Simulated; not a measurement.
**Polarisability and absorbance of two-dimensional TiTe2 (model structure)**

A sheet has no bulk dielectric constant, so the results for TiTe2 (model structure) are given per area. The cell was made here by substitution or stacking, whether or not such a phase is known.

Main program and level: unnamed code; DFT, PBE, plane-wave PAW, default files, scalar-relativistic, independent-particle optical response without local fields.

### Step 1. The starting structure

The cell holds 3 atoms: 2 Te and 1 Ti. Its edges and angles: a = 3.873 Å, b = 3.873 Å, c = 30.548 Å, α = 90.0°, β = 90.0°, γ = 120.0°. All Hf replaced by Ti in a single layer of HfTe2. Vacuum lies along c. The height across the vacuum is the one that the program set for its solve, not the one typed.

Coordinates:

```cif
data_structure
_symmetry_space_group_name_H-M 'P 1'
_symmetry_Int_Tables_number 1
_cell_length_a 3.8729
_cell_length_b 3.8729
_cell_length_c 30.5482
_cell_angle_alpha 90.000
_cell_angle_beta 90.000
_cell_angle_gamma 120.000
_cell_volume 396.81
loop_
_atom_site_label
_atom_site_type_symbol
_atom_site_fract_x
_atom_site_fract_y
_atom_site_fract_z
_atom_site_occupancy
Te1 Te 0.33333 0.66667 0.26359 1
Te2 Te 0.66667 0.33333 0.37404 1
Ti3 Ti 0.00000 0.00000 0.31881 1
```

### Step 2. Relaxation

Spectra hang on bond lengths, so the cell is first brought to its minimum.

This step: DFT, PBE, plane-wave PAW, default files, scalar-relativistic, relaxation.

Contents of input.yaml:

```yaml
crystal:
  lattice:
    - [3.87289372, 0.0, 0.0]
    - [-1.93644686, 3.35402434, 0.0]
    - [0.0, 0.0, 19.47821574]
  atoms:
    - { symbol: Te, position: [0.33333333, 0.66666667, 0.41338784] }
    - { symbol: Te, position: [0.66666667, 0.33333333, 0.58661216] }
    - { symbol: Ti, position: [0.0, 0.0, 0.5] }
  periodic: [true, true, false]
kpoints:
  mp_grid: { grid: [8, 8, 1] }
scf:
  occupations: { method: fermi_dirac, width: 0.05 }
hamiltonian:
  xc: pbe
  pseudopotentials: { kind: paw }
output:
  forces: true
  stress: true
relax:
  f_tol: 0.02
  max_steps: 50
  cell: {}
```

On the command line:

```bash
$ dft run input.yaml --threads 4 --pin off --max-ram 8192MiB --backend cpu --events-out ev --progress --plain --runs-dir out
```

Numbers of over 12 decimals in the logs are rounded to 6 here.

The program printed:

```text
Warning: crystal.periodic: the lattice vector that does not repeat stood 0.000° off the slab's normal, 19.478 Å along it as the deck builds it. The run solves the slab on a vector along the normal, 30.548 Å long, with every atom where it was (on the deck's vector they left 16.10 Å outside them, and the widest stretch free of ions among them is 1.69 Å). A fractional position that the run reports is one of the run's ce [...]
crystal.periodic: the lattice vector that does not repeat stood 0.000° off the slab's normal, 19.478 Å along it as the deck builds it. The run solves the slab on a vector along the normal, 30.548 Å long, with every atom where it was (on the deck's vector they left 16.10 Å outside them, and the widest stretch free of ions among them is 1.69 Å). A fractional position that the run reports is one of the run's cell, which [...]
Engine: dft, x86_64-unknown-linux-gnu
Pseudopotentials: kind: paw
Pseudopotential: Te, paw, valence charge 16, recommended cutoff 420 eV (normal), Te.paw
Pseudopotential: Ti, paw, valence charge 12, recommended cutoff 420 eV (normal), Ti.paw
Functional definition: PBE
  parameter kappa = 0.804
  parameter beta = 0.066725
  exchange = pbe_x(kappa = kappa, mu = beta*pi^2/3)
  correlation = pbe_c(beta = beta)
Crystal: 3 atoms, lattice volume = 396.814 Å³
Basis set: ecut = 420 eV, 7867 PW (Γ), exchange–correlation on 54×54×432 points (8 copies of the dense FFT grid, shifted against one another)
Bands: 27, of which v1, the nominal top of the filled ones, is band 22 counted from 1 (21 counted from 0)
Symmetry: 12 space group operations
Space group: P-3m1 (ITA 164), of the structure as read, at distance tolerance 7.3e-5 Å
k-points: 10 of 64
Non-local potential: Te, projectors of the file, l = 0: 2, l = 1: 2, l = 2: 2, l = 3: 2
Non-local potential: Ti, projectors of the file, l = 0: 3, l = 1: 2, l = 2: 3, l = 3: 1
PAW form: soft (Blöchl's): semilocal exchange-correlation on the pseudo side does not see the compensation charge
PAW one-centre angular grid: Te, 590 points (default); XC on 64 Gauss nodes
PAW one-centre angular grid: Ti, 590 points (default); XC on 64 Gauss nodes
Initial density: superposition of atomic densities (neutral atoms: chi_scale 0, normalization atom), corrected by the library's trained network
Initial wavefunctions: pseudopotential atomic-orbital guess
Functional: x = pbe(κ = 0.804, μ = 0.219515), c = pbe(β = 0.066725)
SCF iter   1: F=—  HF=-16461.626888 eV  |F-HF|=—  |Δ(HF+E_count)|=         —  Δρ=2.25e-3  dr2=4.34e-2  ethr=1.77e-3  ⟨swp⟩=12.6  Hψ=1671  notcnv=0
preconditioner: auto → LDOS  [metal: Δε(μ)=0.125 eV  Ē_g=5.969 eV  σ=0.050 eV  W_gap=0.47  n_scr=36 (ndim 8)  ℏωp=7.5 eV  f_vac=0.756  D(μ)=1.43/eV (n_scr^D=6)  β→1.0]
SCF iter   2: F=—  HF=-16461.627654 eV  |F-HF|=—  |Δ(HF+E_count)|=   7.67e-4  Δρ=2.68e-3  dr2=6.75e-2  ethr=9.86e-5  ⟨swp⟩=4.1  Hψ=762  notcnv=0
SCF iter   3: F=—  HF=-16461.621764 eV  |F-HF|=—  |Δ(HF+E_count)|=   5.89e-3  Δρ=3.70e-4  dr2=1.41e-3  ethr=9.86e-5  ⟨swp⟩=2.3  Hψ=356  notcnv=0
SCF iter   4: F=—  HF=-16461.621732 eV  |F-HF|=—  |Δ(HF+E_count)|=   3.27e-5  Δρ=1.31e-4  dr2=9.03e-5  ethr=3.20e-6  ⟨swp⟩=3.5  Hψ=539  notcnv=0
SCF iter   5: F=—  HF=-16461.621733 eV  |F-HF|=—  |Δ(HF+E_count)|=   1.10e-6  Δρ=3.15e-5  dr2=4.31e-6  ethr=2.05e-7  ⟨swp⟩=3.0  Hψ=556  notcnv=0
SCF iter   6: F=—  HF=-16461.621735 eV  |F-HF|=—  |Δ(HF+E_count)|=   2.27e-6  Δρ=1.16e-5  dr2=9.93e-7  ethr=9.79e-9  ⟨swp⟩=3.1  Hψ=583  notcnv=0
SCF iter   7: F=—  HF=-16461.621735 eV  |F-HF|=—  |Δ(HF+E_count)|=   5.12e-7  Δρ=4.65e-6  dr2=1.84e-7  ethr=2.26e-9  ⟨swp⟩=3.7  Hψ=612  notcnv=0
SCF iter   8: F=-16461.621736 eV  HF=-16461.621736 eV  |F-HF|=4.07e-8  |Δ(HF+E_count)|=   2.78e-7  Δρ=1.17e-6  dr2=1.03e-8  ethr=2.27e-10  ⟨swp⟩=6.0  Hψ=1086  notcnv=0
SCF 1 converged in 8 iterations: F = -16461.621736 eV  dr2 = 1.03e-8
  greatest PAW one-centre occupation: 0.999 electrons in one spin orbital (limit 2), on the Ti atom at site 2 (counted from 0), in its partial waves of l = 0
relax step   1: F+E_penalty+E_count = -16461.62173573 eV  Δ(F+E_penalty+E_count) = +0.000e0 eV  max|allowed force component| = 6.911e-4 eV/Å  Δτ_max = 0.0000 Å  P = -1.477 N/m  Ω = 396.814 Å³  fix = [c, alpha, beta]  reactions: c +0.000 N/m  (8 SCF iters, dr2 threshold 1.00e-7 eV, accepted)
Crystal: 3 atoms, lattice volume = 381.826 Å³
Basis set: ecut = 420 eV, 7483 PW (Γ), exchange–correlation on 54×54×432 points (8 copies of the dense FFT grid, shifted against one another)
Initial density: handed on by an earlier stage of this run
Initial wavefunctions: those handed on with the density
iter 1 solved again at ethr=6.65e-5 eV; its pass at ethr=3.10e-3 eV (dr2=2.92e-2 eV) is discarded
SCF iter   1: F=—  HF=-16461.657375 eV  |F-HF|=—  |Δ(HF+E_count)|=         —  Δρ=1.67e-3  dr2=3.00e-2  ethr=6.65e-5  ⟨swp⟩=2.5  Hψ=1911  notcnv=0
preconditioner: auto → LDOS  [metal: Δε(μ)=0.062 eV  Ē_g=5.999 eV  σ=0.050 eV  W_gap=0.28  n_scr=18 (ndim 8)  ℏωp=7.6 eV  f_vac=0.750  D(μ)=2.27/eV (n_scr^D=10)  β→1.0]
SCF iter   2: F=—  HF=-16461.656333 eV  |F-HF|=—  |Δ(HF+E_count)|=   1.04e-3  Δρ=1.07e-3  dr2=1.76e-2  ethr=6.65e-5  ⟨swp⟩=3.6  Hψ=559  notcnv=0
SCF iter   3: F=—  HF=-16461.654530 eV  |F-HF|=—  |Δ(HF+E_count)|=   1.80e-3  Δρ=2.51e-4  dr2=6.33e-4  ethr=3.99e-5  ⟨swp⟩=3.4  Hψ=540  notcnv=0
SCF iter   4: F=—  HF=-16461.654446 eV  |F-HF|=—  |Δ(HF+E_count)|=   8.34e-5  Δρ=9.55e-5  dr2=4.48e-5  ethr=1.44e-6  ⟨swp⟩=3.1  Hψ=527  notcnv=0
SCF iter   5: F=—  HF=-16461.654473 eV  |F-HF|=—  |Δ(HF+E_count)|=   2.69e-5  Δρ=1.69e-5  dr2=8.06e-7  ethr=1.02e-7  ⟨swp⟩=3.2  Hψ=561  notcnv=0
SCF iter   6: F=-16461.654475 eV  HF=-16461.654475 eV  |F-HF|=6.17e-8  |Δ(HF+E_count)|=   2.09e-6  Δρ=5.62e-6  dr2=1.52e-7  ethr=6.82e-10  ⟨swp⟩=7.2  Hψ=1217  notcnv=0
SCF 2 converged in 6 iterations: F = -16461.654475 eV  dr2 = 1.52e-7
relax step   2: F+E_penalty+E_count = -16461.65447544 eV  Δ(F+E_penalty+E_count) = -3.274e-2 eV  max|allowed force component| = 4.814e-2 eV/Å  Δτ_max = 0.0423 Å  P = -0.770 N/m  Ω = 381.826 Å³  energy of the carried Pulay correction = +4.459e-4 eV  fix = [c, alpha, beta]  reactions: c -0.000 N/m  (6 SCF iters, dr2 threshold 3.00e-7 eV, accepted)
Crystal: 3 atoms, lattice volume = 368.486 Å³
Basis set: ecut = 420 eV, 7291 PW (Γ), exchange–correlation on 54×54×432 points (8 copies of the dense FFT grid, shifted against one another)
iter 1 solved again at ethr=1.97e-4 eV; its pass at ethr=3.10e-3 eV (dr2=8.66e-2 eV) is discarded
SCF iter   1: F=—  HF=-16461.659794 eV  |F-HF|=—  |Δ(HF+E_count)|=         —  Δρ=2.67e-3  dr2=8.70e-2  ethr=1.97e-4  ⟨swp⟩=2.1  Hψ=1963  notcnv=0
preconditioner: auto → LDOS  [metal: Δε(μ)=0.070 eV  Ē_g=6.143 eV  σ=0.050 eV  W_gap=0.33  n_scr=18 (ndim 8)  ℏωp=7.7 eV  f_vac=0.751  D(μ)=1.94/eV (n_scr^D=8)  β→1.0]
SCF iter   2: F=—  HF=-16461.656742 eV  |F-HF|=—  |Δ(HF+E_count)|=   3.05e-3  Δρ=2.08e-3  dr2=5.91e-2  ethr=1.97e-4  ⟨swp⟩=3.4  Hψ=493  notcnv=0
SCF iter   3: F=—  HF=-16461.651073 eV  |F-HF|=—  |Δ(HF+E_count)|=   5.67e-3  Δρ=2.57e-4  dr2=2.25e-4  ethr=1.34e-4  ⟨swp⟩=2.8  Hψ=410  notcnv=0
SCF iter   4: F=—  HF=-16461.650963 eV  |F-HF|=—  |Δ(HF+E_count)|=   1.10e-4  Δρ=1.41e-4  dr2=1.64e-4  ethr=5.11e-7  ⟨swp⟩=4.2  Hψ=654  notcnv=0
SCF iter   5: F=—  HF=-16461.650943 eV  |F-HF|=—  |Δ(HF+E_count)|=   1.97e-5  Δρ=5.09e-5  dr2=3.16e-5  ethr=3.73e-7  ⟨swp⟩=2.4  Hψ=365  notcnv=0
SCF iter   6: F=—  HF=-16461.650941 eV  |F-HF|=—  |Δ(HF+E_count)|=   2.41e-6  Δρ=1.00e-5  dr2=6.66e-7  ethr=7.19e-8  ⟨swp⟩=3.7  Hψ=537  notcnv=0
SCF iter   7: F=-16461.650941 eV  HF=-16461.650941 eV  |F-HF|=8.16e-8  |Δ(HF+E_count)|=   3.56e-7  Δρ=2.83e-6  dr2=1.14e-7  ethr=6.82e-10  ⟨swp⟩=7.5  Hψ=1218  notcnv=0
SCF 3 converged in 7 iterations: F = -16461.650941 eV  dr2 = 1.14e-7
relax step   3: F+E_penalty+E_count = -16461.65094122 eV  Δ(F+E_penalty+E_count) = +3.534e-3 eV  max|allowed force component| = 3.078e-1 eV/Å  Δτ_max = 0.0098 Å  P = +0.932 N/m  Ω = 368.486 Å³  energy of the carried Pulay correction = +8.574e-4 eV  fix = [c, alpha, beta]  (7 SCF iters, dr2 threshold 3.00e-7 eV, rejected (line search))
[...]
relax step   4: F+E_penalty+E_count = -16461.66112858 eV  Δ(F+E_penalty+E_count) = -6.653e-3 eV  max|allowed force component| = 1.104e-2 eV/Å  Δτ_max = 0.0112 Å  P = -0.298 N/m  Ω = 375.343 Å³  energy of the carried Pulay correction = +6.441e-4 eV  fix = [c, alpha, beta]  reactions: c +0.000 N/m  (9 SCF iters, accepted)
[...]
relax step   5: F+E_penalty+E_count = -16461.66242737 eV  Δ(F+E_penalty+E_count) = -1.299e-3 eV  max|allowed force component| = 4.355e-3 eV/Å  Δτ_max = 0.0100 Å  P = +0.020 N/m  Ω = 370.829 Å³  energy of the carried Pulay correction = +7.841e-4 eV  fix = [c, alpha, beta]  reactions: c +0.000 N/m  (7 SCF iters, dr2 threshold 1.24e-7 eV, accepted)
Initial wavefunctions: pseudopotential atomic-orbital guess (no wavefunctions were taken with the density)
iter 1 solved again at ethr=6.02e-7 eV; its pass at ethr=3.10e-3 eV (dr2=2.65e-4 eV) is discarded
SCF iter   1: F=—  HF=-16461.661554 eV  |F-HF|=—  |Δ(HF+E_count)|=         —  Δρ=3.13e-5  dr2=4.92e-7  ethr=6.02e-7  ⟨swp⟩=5.0  Hψ=2652  notcnv=0
eigensolver tolerance schedule: the retry pair's looser diagonalisation over-reported the residual by 537.43 of it (diagonalisation noise at 0.12 of the residual, at the tolerance the schedule requests for it); recorded, not acted on — ethr = c·dr2/N_el stays at c = 1.0e-1
preconditioner: auto → LDOS  [metal: Δε(μ)=0.093 eV  Ē_g=6.116 eV  σ=0.050 eV  W_gap=0.42  n_scr=18 (ndim 8)  ℏωp=7.7 eV  f_vac=0.750  D(μ)=1.76/eV (n_scr^D=8)  β→1.0]
SCF iter   2: F=—  HF=-16461.661599 eV  |F-HF|=—  |Δ(HF+E_count)|=   4.55e-5  Δρ=9.64e-6  dr2=2.66e-7  ethr=1.12e-9  ⟨swp⟩=4.2  Hψ=697  notcnv=0
SCF iter   3: F=—  HF=-16461.661599 eV  |F-HF|=—  |Δ(HF+E_count)|=   2.04e-7  Δρ=1.99e-6  dr2=1.17e-8  ethr=6.04e-10  ⟨swp⟩=2.8  Hψ=546  notcnv=0
SCF iter   4: F=—  HF=-16461.661599 eV  |F-HF|=—  |Δ(HF+E_count)|=   3.98e-8  Δρ=5.21e-7  dr2=1.82e-9  ethr=2.65e-11  ⟨swp⟩=3.3  Hψ=589  notcnv=0
SCF iter   5: F=—  HF=-16461.661599 eV  |F-HF|=—  |Δ(HF+E_count)|=   8.73e-9  Δρ=1.65e-7  dr2=2.76e-10  ethr=4.14e-12  ⟨swp⟩=3.5  Hψ=592  notcnv=0
SCF iter   6: F=—  HF=-16461.661599 eV  |F-HF|=—  |Δ(HF+E_count)|=   1.87e-9  Δρ=6.98e-8  dr2=2.56e-11  ethr=1.00e-12  ⟨swp⟩=2.4  Hψ=373  notcnv=0
SCF iter   7: F=-16461.661599 eV  HF=-16461.661599 eV  |F-HF|=1.02e-10  |Δ(HF+E_count)|=  6.84e-10  Δρ=1.15e-8  dr2=4.09e-13  ethr=1.00e-12  ⟨swp⟩=8.9  Hψ=1418  notcnv=0
SCF 6 converged in 7 iterations: F = -16461.661599 eV  dr2 = 4.09e-13
relax step   6: F+E_penalty+E_count = -16461.66159912 eV  Δ(F+E_penalty+E_count) = +8.283e-4 eV  max|allowed force component| = 4.179e-3 eV/Å  Δτ_max = 0.0000 Å  P = +0.021 N/m  Ω = 370.829 Å³  fix = [c, alpha, beta]  reactions: c +0.000 N/m  stress off target by 2.10e-2 N/m on what of the cell is left free  SCF on the basis re-selected at this cell (its energy is not comparable with the rows above)  (7 SCF iters)
basis re-selected at this cell: Δ(F+E_penalty+E_count) = +8.283e-4 eV, ΔP = +0.001 N/m vs the last step (what re-selecting the basis moved, of the pressure what is left beyond the Pulay correction that the steps carried, after the strain that the cell walked since its last selection, with what the two solves' SCF thresholds leave and, on support functions, any second-order correction that the steps lacked; it is no m [...]
SCF converged after 7 iterations
Free energy (F): -16461.661599 eV
Harris-Foulkes:  -16461.661599 eV  (|F-HF|=1.02e-10)
Internal energy: -16461.647943 eV  (E = F + TS)
E sigma→0 (E₀):  -16461.654771 eV
Entropy (-TS):   -0.013656 eV (-4.552 meV/atom)
Fermi energy:    -4.871734 eV
--- Per-component energies (eV) ---
  E_band       = -1328.511238
  E_kinetic    = 632.118304
  E_local      = -87343.820028  (includes V_loc(G=0)·N_el)
  E_nonlocal   = -612.128869
  E_hartree    = 43628.153422
  E_xc         = -345.946894
  E_vxc        = -330.047711  (∫ρ·V_xc dr)
  E_paw        = -10372.410412  (= ΣΔE_a)
  E_vpaw       = -930.939630  (= ΣTr[D̂ρ^β])
  E_aug_tail   = -0.000225  (compensation charges beyond the density's cutoff)
  E_ewald      = 37952.386759
  E_smearing   = -0.013656  (= −TS)
  E_closure    = -0.000000  (closes the sum)
  Σ components = -16461.661599   (vs F -16461.661599, Δ=0.00e0)
--- Forces (eV/Å), atoms counted from 1 ---
  atom   1  Te    -0.00000000    -0.00000000     0.00417856
  atom   2  Te     0.00000000     0.00000000    -0.00417856
  atom   3  Ti    -0.00000000     0.00000000     0.00000000
  max |Σ_I F_I| component: 1.73e-18 eV/Å
--- 2D stress c σ (N/m, compression-positive) ---
        0.021037      -0.000000      -0.000000
       -0.000000       0.021037       0.000000
       -0.000000       0.000000       0.000000
  P = ½ c Tr σ = 0.0210 N/m
--- Relaxed structure (5 steps of the walk, 4 accepted, 1 SCFs on fresh bases) ---
  F+E_penalty+E_count = -16461.66159912 eV   max|allowed force component| = 4.179e-3 eV/Å   (the final SCF, on the basis selected at the relaxed cell)
  cell:  # Å, volume = 370.8287 Å³
    - [3.743937, 0.0, 0]
    - [-1.871968, 3.242344, 0]
    - [0, 0, 30.548201]
  atoms:
    - { symbol: Te, position: [0.333333, 0.666667, 0.261505] }
    - { symbol: Te, position: [0.666667, 0.333333, 0.376117] }
    - { symbol: Ti, position: [0, 0, 0.318811] }
```

Wall time 23 s (4 threads of Intel Xeon Platinum 8259CL at 2.50GHz (Skylake/Cascade Lake), shared host); peak memory 0.81 GiB; 61 s of CPU time.

With the open boundary the program solves in a cell lengthened to 30.5 Å along the normal; volumes below are of that cell.

The steps of the relaxation:

| step | energy less that of the first step (eV) | largest force component (eV/Å) | volume (Å³) |
| --- | --- | --- | --- |
| 1 | 0.0000 | 0.0007 | 396.81 |
| 2 | -0.0327 | 0.0481 | 381.83 |
| 3 | -0.0292 | 0.3078 | 368.49 |
| 4 | -0.0394 | 0.0110 | 375.34 |
| 5 | -0.0407 | 0.0044 | 370.83 |
| 6* | -0.0399 | 0.0042 | 370.83 |

Relaxation steps marked * repeat the geometry before them on a plane-wave basis chosen anew for their cell, so energy and pressure can jump there. Relaxation step 3 was tried and not accepted.

The run keeps the 12 symmetry operations that it works with, so distortions that break them were not tested.

| cell as run | before | after | change |
| --- | --- | --- | --- |
| a (Å) | 3.873 | 3.744 | -3.3 % |
| b (Å) | 3.873 | 3.744 | -3.3 % |

The atoms that moved most (Å, along periodic axes as changes of fractional coordinates times the final cell, across vacuum about the mean position):

| atom | dx | dy | dz | length |
| --- | --- | --- | --- | --- |
| Te1 | 0.000 | 0.000 | -0.064 | 0.064 |
| Te2 | 0.000 | 0.000 | 0.064 | 0.064 |

Final coordinates:

```cif
data_structure
_symmetry_space_group_name_H-M 'P 1'
_symmetry_Int_Tables_number 1
_cell_length_a 3.7439
_cell_length_b 3.7439
_cell_length_c 30.5482
_cell_angle_alpha 90.000
_cell_angle_beta 90.000
_cell_angle_gamma 120.000
_cell_volume 370.83
loop_
_atom_site_label
_atom_site_type_symbol
_atom_site_fract_x
_atom_site_fract_y
_atom_site_fract_z
_atom_site_occupancy
Te1 Te 0.33333 0.66667 0.26150 1
Te2 Te 0.66667 0.33333 0.37612 1
Ti3 Ti 0.00000 0.00000 0.31881 1
```

The relaxation ends with a largest force component of 0.0042 eV/Å.

[end of part 1 of 2]

[Logs are printed without paths, hosts, clocks, repeated set-up lines and the standing remarks that a program may print on its own settings, such as how far it seeks lower states.]

[Hosts, paths, dates, database ids (printed as entryN), source tags and the programs' standing remarks are cut or masked in the printed files.]
